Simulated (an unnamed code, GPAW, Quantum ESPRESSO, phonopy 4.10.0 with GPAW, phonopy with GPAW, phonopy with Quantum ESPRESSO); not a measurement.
# PbS (Galena): vibrational entropy S against temperature, fitted and tested on a withheld row

The database entry behind the starting cell differs from later determinations by our own check (about 0.1 % short), so it need not match the best structure at ambient conditions.

System: PbS (Galena), 1 Pb and 1 S in the cell, space group Fm-3m. Cell as run: a = 4.127, b = 4.127, c = 4.127 Å, angles 60.0, 60.0, 60.0°, 2 atoms.

Method: DFT LDA, scalar-relativistic, plane waves, GPAW PAW setups (phonopy 4.10.0 with GPAW 26.7.0). Settings shared by all rows: cutoff 500 eV, smearing width 0.1 eV, 4×4×4 k-mesh, own relaxed cell on, 2×2×2 supercell, displacement 0.02 Å, n displaced cells 2. These are harmonic frequencies at zero temperature: anharmonic shifts and linewidths and thermal expansion are left out. Spin-orbit coupling is left out, which can matter for the heavy elements here. The q mesh stands for a supercell only 8.3 Å across, so branches between the solved wavevectors are rough.

Harmonic thermodynamic functions per atom, summed by phonopy over a mesh off the zone centre; melting is ignored.

The table, with one value held back:

| temperature (K) | vibrational entropy S (J/mol-atom/K) |
| --- | --- |
| 0 | 0.00 |
| 50 | 8.09 |
| 100 | 19.19 |
| 200 | 34.24 |
| 300 | 43.89 |
| 400 | 50.90 |
| 500 | ? |
| 600 | 60.89 |
| 700 | 64.71 |
| 800 | 68.02 |
| 900 | 70.95 |
| 1000 | 73.57 |

Q: Choose a law, fit it, and give the withheld vibrational entropy S (temperature = 500 K).

**Law.** At high temperature the harmonic entropy is S = 3R [ln(T/θ₀) + 1] + b/T², with kθ₀ the geometric mean of ħω, so S − 3R ln T is a straight line in 1/T² (3R = 24.943 J/(mol K), T in K). Only rows from 300 K up are used. In symbols, S − 3R ln T = c0 + c1 (10⁴/T²), with vibrational entropy S in J/mol-atom/K.

**Fit.** Least squares on 7 rows: the means are 0.0371096 for 10⁴/T² and -98.6388 for S − 3R ln T; the sums about the means are Sxx = 0.00829651 and Sxy = 0.0289658. So c1 = Sxy/Sxx = 3.4913 and c0 = -98.6388 − c1 × 0.0371096 = -98.7683.

| temperature (K) | 10⁴/T² | S − 3R ln T | computed | fit | computed − fit |
| --- | --- | --- | --- | --- | --- |
| 300 | 0.11111 | -98.3817 | 43.89 | 43.891 | -0.001 |
| 400 | 0.0625 | -98.5475 | 50.90 | 50.897 | 0.003 |
| 600 | 0.027778 | -98.6712 | 60.89 | 60.890 | 0.000 |
| 700 | 0.020408 | -98.6962 | 64.71 | 64.709 | 0.001 |
| 800 | 0.015625 | -98.7169 | 68.02 | 68.023 | -0.003 |
| 900 | 0.012346 | -98.7249 | 70.95 | 70.950 | 0.000 |
| 1000 | 0.01 | -98.7329 | 73.57 | 73.570 | 0.000 |

The intercept is 3R (1 − ln θ₀), so θ₀ = exp(1 − c0/3R) = 143 K, or 99.1 cm⁻¹.

**Prediction.** At temperature = 500 K, 10⁴/T² = 0.04, the fit gives S − 3R ln T = -98.6286, so the law predicts 56.385 J/mol-atom/K. The computed value is 56.38 J/mol-atom/K, within one unit of its last digit of the prediction. The row lies between fitted rows, so this is an interpolation.

The run (GPAW, forces on displaced supercells, LDA, PbS, 2 atoms in the unit cell, k-mesh 4×4×4, supercell 2×2×2) took 4.1 min on 8 MPI ranks of Arm Neoverse V1, shared host.

[Hosts, paths, dates, database ids (printed as entryN), source tags and the programs' standing remarks are cut or masked in the printed files.]

[This study's Quantum ESPRESSO runs used version 7.5.]
